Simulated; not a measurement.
## From PBE to G0W0: SnS (puckered monolayer (GeS type))

How far does one-shot GW move the PBE gap of SnS (puckered monolayer (GeS type))?

Main program and level: unnamed code; PBE, then G0W0 on it, plane waves, PAW.

**Experimental background.**

- Gap 1.95 eV: optical gap from PL peak centre (broad emission); micro-photoluminescence, 543 nm excitation; monolayer (ensemble of liquid phase exfoliated monolayers drop cast on SiO2) on SiO2 (“Anisotropic Third Harmonic Generation in Two-Dimensional Tin Sulfide”, 2024, arxiv:2405.17281).

Report form: the programs' logs are mostly left out.

### 1. The starting structure

The cell holds 4 atoms: 2 Sn and 2 S. Cell: a = 4.371 Å, b = 3.642 Å, c = 32.100 Å, α = 90.0°, β = 90.0°, γ = 90.0°. Vacuum lies along c.

The start is a generated structure, not a measured one. The Coulomb interaction is cut off across the vacuum.

### 2. Relaxation

A relaxation at this level of theory: leftover forces would pass straight into the levels.

This step: DFT, PBE, plane waves, PAW; PAW set soft_1.

Contents of input.yaml:

```yaml
crystal:
  lattice:
    - [4.37095386, 0.0, 0.0]
    - [0.0, 3.64246155, 0.0]
    - [0.0, 0.0, 32.1]
  atoms:
    - { symbol: Sn, position: [0.1, 0.0, 0.5378241075] }
    - { symbol: S, position: [0.5, 0.5, 0.5317722503] }
    - { symbol: Sn, position: [0.6, 0.5, 0.4621758925] }
    - { symbol: S, position: [0.0, 0.0, 0.4682277497] }
  periodic: [true, true, false]
kpoints:
  mp_grid: { grid: [6, 6, 1] }
hamiltonian:
  xc: pbe
  pseudopotentials: { kind: paw, paw: { folder: soft_1 } }
scf:
  occupations: { method: fermi_dirac, width: 0.02 }
relax:
  f_tol: 0.01
  max_steps: 100
  cell: {}
```

Run with:

```sh
dft run input.yaml --threads 3 --pin off --max-ram 92160MiB --backend cuda --events-out ev --progress --plain --runs-dir out --devices 1 --max-vram 13GiB
```

The job ended after 16 s (1 × NVIDIA H100 80GB HBM3 (shared by 6 runs) with 3 threads of AMD EPYC 7R13 (Zen 3), shared host; peak memory 1.1 GiB).

Step by step:

| step | energy less that of the first step (eV) | largest force component (eV/Å) | volume (Å³) |
| --- | --- | --- | --- |
| 1 | 0.0000 | 4.0362 | 511.07 |
| 2 | -1.2952 | 0.6838 | 532.73 |
| 3 | -1.4444 | 0.2595 | 558.19 |
| 4 | -1.4798 | 0.0476 | 573.68 |
| 5 | -1.4865 | 0.0252 | 568.73 |
| 6 | -1.4878 | 0.0148 | 564.38 |
| 7 | -1.4887 | 0.0095 | 565.32 |
| 8 | -1.4887 | 0.0207 | 563.74 |
| 9 | -1.4889 | 0.0021 | 564.34 |
| 10* | -1.4907 | 0.0019 | 564.34 |

Relaxation steps marked * repeat the geometry before them on a plane-wave basis chosen anew for their cell, so energy and pressure can jump there. Relaxation step 8 was tried and not accepted.

The run keeps the 4 symmetry operations that it works with, so distortions that break them were not tested.

| cell as run | before | after | change |
| --- | --- | --- | --- |
| a (Å) | 4.371 | 4.320 | -1.2 % |
| b (Å) | 3.642 | 4.069 | +11.7 % |

The atoms that moved most (Å, along periodic axes as changes of fractional coordinates times the final cell, across vacuum about the mean position):

| atom | dx | dy | dz | length |
| --- | --- | --- | --- | --- |
| Sn3 | -0.040 | 0.000 | -0.213 | 0.217 |
| Sn1 | -0.040 | 0.000 | 0.213 | 0.217 |
| S2 | 0.040 | 0.000 | 0.121 | 0.128 |
| S4 | 0.040 | 0.000 | -0.121 | 0.128 |

Final coordinates:

```cif
data_structure
_symmetry_space_group_name_H-M 'P 1'
_symmetry_Int_Tables_number 1
_cell_length_a 4.3205
_cell_length_b 4.0692
_cell_length_c 32.1000
_cell_angle_alpha 90.000
_cell_angle_beta 90.000
_cell_angle_gamma 90.000
_cell_volume 564.34
loop_
_atom_site_label
_atom_site_type_symbol
_atom_site_fract_x
_atom_site_fract_y
_atom_site_fract_z
_atom_site_occupancy
Sn1 Sn 0.09083 0.00000 0.54447 1
S2 S 0.50917 0.50000 0.53555 1
Sn3 Sn 0.59083 0.50000 0.45553 1
S4 S 0.00917 0.00000 0.46445 1
```

### 3. Bands along the symmetry lines

The cheap functional maps the bands first; the places of the edges decide which points the dearer methods must see.

The cell differs from the one that the last finished run ended in (c 32.100 → 28.900 Å).

Contents of input.yaml:

```yaml
crystal:
  lattice:
    - [4.3204508104, 0.0, 0.0]
    - [0.0, 4.0691825587, 0.0]
    - [0.0, 0.0, 28.9]
  atoms:
    - { symbol: Sn, position: [0.0908277347, 0.0, 0.5493974955] }
    - { symbol: S, position: [0.5091722653, 0.5, 0.5394904104] }
    - { symbol: Sn, position: [0.5908277347, 0.5, 0.4506025045] }
    - { symbol: S, position: [0.0091722653, 0.0, 0.4605095896] }
  periodic: [true, true, false]
kpoints:
  mp_grid: { grid: [4, 6, 1] }
  band_path:
    path: [[0, 0, 0], [0.5, 0, 0], [0.5, 0.5, 0], [0, 0.5, 0], [0, 0, 0]]
    npoints: 10
hamiltonian:
  xc: pbe
  pseudopotentials: { kind: paw, paw: { folder: soft_1 } }
scf:
  occupations: { method: fermi_dirac, width: 0.02 }
  n_extra_bands: 5
output:
  eigenvalues: true
  forces: true
  stress: true
  write_density: true
  write_potential: true
  elf: true
  volumetric_format: npy
```

Elapsed: 5.4 s, on 1 × NVIDIA H100 80GB HBM3 (shared by 6 runs) with 3 threads; peak memory 1.1 GiB.

Numbers from this step:

| Quantity | Value |
| --- | --- |
| filled bands | 20 |
| gap | 1.489 eV |
| valence top at | k = (0.400, 0.000, 0.000) |
| conduction bottom at | k = (0.000, 0.400, 0.000) |
| least direct gap | 1.619 eV |
| cell height | 28.90 Å |
| thickness between outer atoms | 2.855 Å |
| ionisation potential (top face) | 4.642 eV |
| electron affinity (top face) | 3.153 eV |

The gap is indirect, with the least direct gap 0.13 eV higher.

The electronic bands at the labelled points (eV, zero at the top of the highest nominally filled band):

| point | band 17 | band 18 | band 19 | band 20 | band 21 | band 22 | band 23 | band 24 |
| --- | --- | --- | --- | --- | --- | --- | --- | --- |
| Γ | -2.96 | -1.70 | -1.68 | -0.16 | 1.72 | 3.40 | 3.80 | 4.10 |
| halfway | -2.37 | -1.59 | -0.58 | -0.55 | 2.23 | 2.37 | 3.41 | 3.48 |
| X | -1.84 | -1.84 | -0.30 | -0.30 | 1.95 | 1.95 | 3.09 | 3.09 |
| halfway | -2.24 | -2.24 | -1.12 | -1.12 | 2.83 | 2.83 | 3.96 | 3.96 |
| S | -3.19 | -3.19 | -1.45 | -1.45 | 3.63 | 3.63 | 4.50 | 4.50 |
| halfway | -2.34 | -2.34 | -1.22 | -1.22 | 2.67 | 2.67 | 3.84 | 3.84 |
| Y | -1.84 | -1.84 | -0.53 | -0.53 | 1.78 | 1.78 | 2.80 | 2.80 |
| halfway | -2.48 | -1.62 | -0.78 | -0.49 | 2.21 | 2.36 | 3.29 | 3.63 |
| Γ | -2.96 | -1.70 | -1.68 | -0.16 | 1.72 | 3.40 | 3.80 | 4.10 |

ELF in the ca plane at fractional y = 0.000, with atoms of Sn and S within 0.2 Å of it. It is the smooth field of the valence electrons, not physical close to the nuclei.

Ten even steps from '0' (0.00) to '9' (0.88), each cell a mean:
```
00000000000000000147983389533224689963100000
00000000000000000025899997423445787531000000
00000000000000000002478874111234432100000000
00000000000000000000123331000000000000000000
00000000000000000000000000000000000000000000
00000000000000000000000000000110000000000000
00000000000000000000112210011222221000000000
00000000000000000002577763122333565320000000
00000000000000000026999997322013578752100000
00000000000000000258996699521001479974200000
00000000000000000258970079531002589985200000
```
Columns run along c (16.0 Å, from fractional 0.18 to 0.73 of the cell), rows up along a (4.3 Å). Atoms in or near the plane, at fractional coordinates: Sn at (0.55, 0.09), S at (0.46, 0.01).

Valence density in the ca plane at fractional y = 0.000, with atoms of Sn and S within 0.2 Å of it. It is the smooth field of the valence electrons, not physical close to the nuclei.

Ten steps, logarithmic in the rise over the least value, from '0' (0 e/Å³) to '9' (10 e/Å³), each cell a mean:
```
00000000000000000002354454335664310000000000
00000000000000000001244443212332110000000000
00000000000000000000123321111111000000000000
00000000000000000000011110000000000000000000
00000000000000000000000000000000000000000000
00000000000000000000000000001110000000000000
00000000000000000000011110011221100000000000
00000000000000000000122221123443210000000000
00000000000000000001234432236886310000000000
00000000000000000001355554348998421000000000
00000000000000000002453354347997421000000000
```
Columns run along c (16.0 Å, from fractional 0.18 to 0.73 of the cell), rows up along a (4.3 Å). Atoms in or near the plane, at fractional coordinates: Sn at (0.55, 0.09), S at (0.46, 0.01).

### 4. G0W0 on the 6×6×1 mesh

G0W0 replaces the xc potential by the self-energy, built once from these orbitals. Only a window of levels is corrected, while the sums run over the empty bands that the input names. This step takes PAW set soft_1 files.

This step: G0W0 on PBE, plane waves, PAW; PAW set soft_1.

input.yaml, the sections that differ from step 3:

```yaml
kpoints:
  mp_grid: { grid: [6, 6, 1] }
scf:
  occupations: { method: fixed }
  convergence: { dr2_threshold: 1.0e-10 }
gw:
  n_empty_bands: 1331
  ecut_chi: 110.0
  qp_bands: [v2, c2]
  qp_kpoints: band_edges
  screening: { model: contour_deformation }
# crystal, hamiltonian: as in step 3
# output: removed
```

Elapsed: 2.6 min, on 1 × NVIDIA H100 80GB HBM3 (shared by 6 runs) with 3 threads; peak memory 8.4 GiB; 4.1 min of CPU time.

This step gave:

```yaml
bands_summed: 1351
plane_waves_in_the_screening_matrix: 1329
q_points_in_the_mesh: 36
g0w0_gap_on_the_mesh: 2.741 eV
k_of_the_valence_top: 0.3333, 0, 0
k_of_the_conduction_bottom: 0, 0, 0
starting_gap_on_the_mesh: 1.840 eV
z_at_the_valence_top: 0.7258
z_at_the_conduction_bottom: 0.7683
least_direct_g0w0_gap_on_the_computed_points: 2.845 eV
```

The gap on the mesh goes from 1.84 eV to 2.74 eV, a correction of +0.90 eV. Between the two edge states, bare exchange in place of the xc potential would open the gap by 4.84 eV, and correlation takes back 3.94 eV. The start differs from the 1.49 eV found before because this mesh misses an edge.

Limits: finite bands, cutoff and mesh; coarse mesh for a sheet; no spin-orbit coupling. v1 is the top filled band, c1 the lowest empty one. Levels before and after the correction, in eV, zero at the valence-band top of each column:

|  | conduction bottom | valence top |
| --- | --- | --- |
| Kohn-Sham | 1.84 | 0.00 |
| G0W0 | 2.74 | 0.00 |

|  | level | occupation | energy (eV) |
| --- | --- | --- | --- |
| Kohn-Sham | Γ v2 | 2 | -1.558 |
| Kohn-Sham | Γ v1 | 2 | -0.038 |
| Kohn-Sham | Γ c1 | 0 | 1.840 |
| Kohn-Sham | Γ c2 | 0 | 3.526 |
| Kohn-Sham | (0.333 0 0) v2 | 2 | -0.605 |
| Kohn-Sham | (0.333 0 0) v1 | 2 | 0.000 |
| Kohn-Sham | (0.333 0 0) c1 | 0 | 1.926 |
| Kohn-Sham | (0.333 0 0) c2 | 0 | 2.706 |
| G0W0 | Γ v2 | 2 | -1.631 |
| G0W0 | Γ v1 | 2 | -0.119 |
| G0W0 | Γ c1 | 0 | 2.741 |
| G0W0 | Γ c2 | 0 | 4.443 |
| G0W0 | (0.333 0 0) v2 | 2 | -0.718 |
| G0W0 | (0.333 0 0) v1 | 2 | 0.000 |
| G0W0 | (0.333 0 0) c1 | 0 | 2.845 |
| G0W0 | (0.333 0 0) c2 | 0 | 3.671 |

How the two edges are built up, in eV (the quasiparticle level is the starting level plus Σx plus Σc less Vxc):

| run | edge | start | Σx | Σc | Vxc | Z | QP |
| --- | --- | --- | --- | --- | --- | --- | --- |
| G0W0 | valence top | -4.76 | -16.65 | 0.91 | -15.13 | 0.73 | -5.38 |
| G0W0 | conduction bottom | -2.92 | -5.39 | -3.03 | -8.71 | 0.77 | -2.64 |

### 5. What spin-orbit coupling does to the gap

The many-body steps leave out spin-orbit coupling, so its effect is taken from a two-component run, with twice the bands.

This step: DFT, PBE with spin-orbit coupling, plane waves, PAW; PAW set soft_1.

Contents of input.yaml:

```yaml
crystal:
  lattice:
    - [4.3204508104, 0.0, 0.0]
    - [0.0, 4.0691825587, 0.0]
    - [0.0, 0.0, 28.9]
  atoms:
    - { symbol: Sn, position: [0.0908277347, 0.0, 0.5493974955] }
    - { symbol: S, position: [0.5091722653, 0.5, 0.5394904104] }
    - { symbol: Sn, position: [0.5908277347, 0.5, 0.4506025045] }
    - { symbol: S, position: [0.0091722653, 0.0, 0.4605095896] }
  periodic: [true, true, false]
kpoints:
  mp_grid: { grid: [6, 6, 1] }
  band_path:
    path: [[0, 0, 0], [0.5, 0, 0], [0.5, 0.5, 0], [0, 0.5, 0], [0, 0, 0]]
    npoints: 10
hamiltonian:
  xc: pbe
  pseudopotentials: { kind: paw_fr, paw: { folder: soft_1 } }
scf:
  occupations: { method: fixed }
  n_extra_bands: 10
magnetization:
  noncollinear: true
  spin_orbit: true
output:
  eigenvalues: true
  forces: true
  stress: true
```

Elapsed: 11 s, on 1 × NVIDIA H100 80GB HBM3 (shared by 6 runs) with 3 threads; peak memory 1.7 GiB; 15 s of CPU time.

This step gave:

```yaml
filled_bands: 40
gap: 1.414 eV
valence_top_at: k = (0.400, 0.000, 0.000)
conduction_bottom_at: k = (0.000, 0.400, 0.000)
least_direct_gap: 1.582 eV
cell_height: 28.90 Å
thickness_between_outer_atoms: 2.855 Å
ionisation_potential_top_face: 4.647 eV
electron_affinity_top_face: 3.233 eV
```

The gap stands −0.08 eV against PBE.

With spin-orbit coupling the PBE gap goes from 1.489 eV to 1.414 eV, a change of −0.075 eV, read at the same corners and edge points and on the mesh. Added to the G0W0 gap, 2.741 eV, it gives 2.665 eV.

### 6. Summary of results

```json
{
 "PBE gap": "1.49 eV, indirect",
 "G0W0 gap on the mesh": "2.74 eV, from k = (0.333, 0.000, 0.000) to k = Γ",
 "with the spin-orbit change": "2.67 eV",
 "GW settings": "6×6×1 mesh, 1331 empty bands, screening to 110 eV, PAW set soft_1 files",
 "known limits": "not at the basis limit; coarse mesh for a sheet"
}
```

**Reading.** The starting gap on the GW mesh lies 0.35 eV above that of the first step, which used other files or more points, so the gap over the zone is lower by roughly that much. The correction moves the gap on the mesh from 1.84 eV to 2.74 eV (+0.90 eV): the valence edge shifts by −0.62 eV and the conduction edge by +0.28 eV on the run's own scale; in a sheet such absolute shifts are far from their band limit. Z is 0.73 and 0.77 at the edges, as usual for well-defined quasiparticles. The GW step took 2.6 min, about 29 times the 5.4 s of the PBE step. The run is at finite bands, cutoff and mesh; with a second rung (638 bands and 66 eV gave 2.61 eV, 1351 bands and 110 eV 2.74 eV), a line in one over the bands estimates the limit at 2.86 eV on this mesh. The mesh in the plane is coarse for a sheet; gap and any exciton binding can still move on denser ones.

[Paths, hosts, dates, memory and timing lines, banners, echoed tables and standing remarks are left out of the program output.]

[Logs are printed without paths, hosts, clocks, repeated set-up lines and the standing remarks that a program may print on its own settings, such as how far it seeks lower states.]

[Runs of the session that timed out or met a known fault of the program may be left out.]

[Cells called generated may have been cut or substituted from an entry of the Crystallography Open Database or the Materials Project.]

[Hosts, paths, dates, database ids (printed as entryN), source tags and the programs' standing remarks are cut or masked in the printed files.]
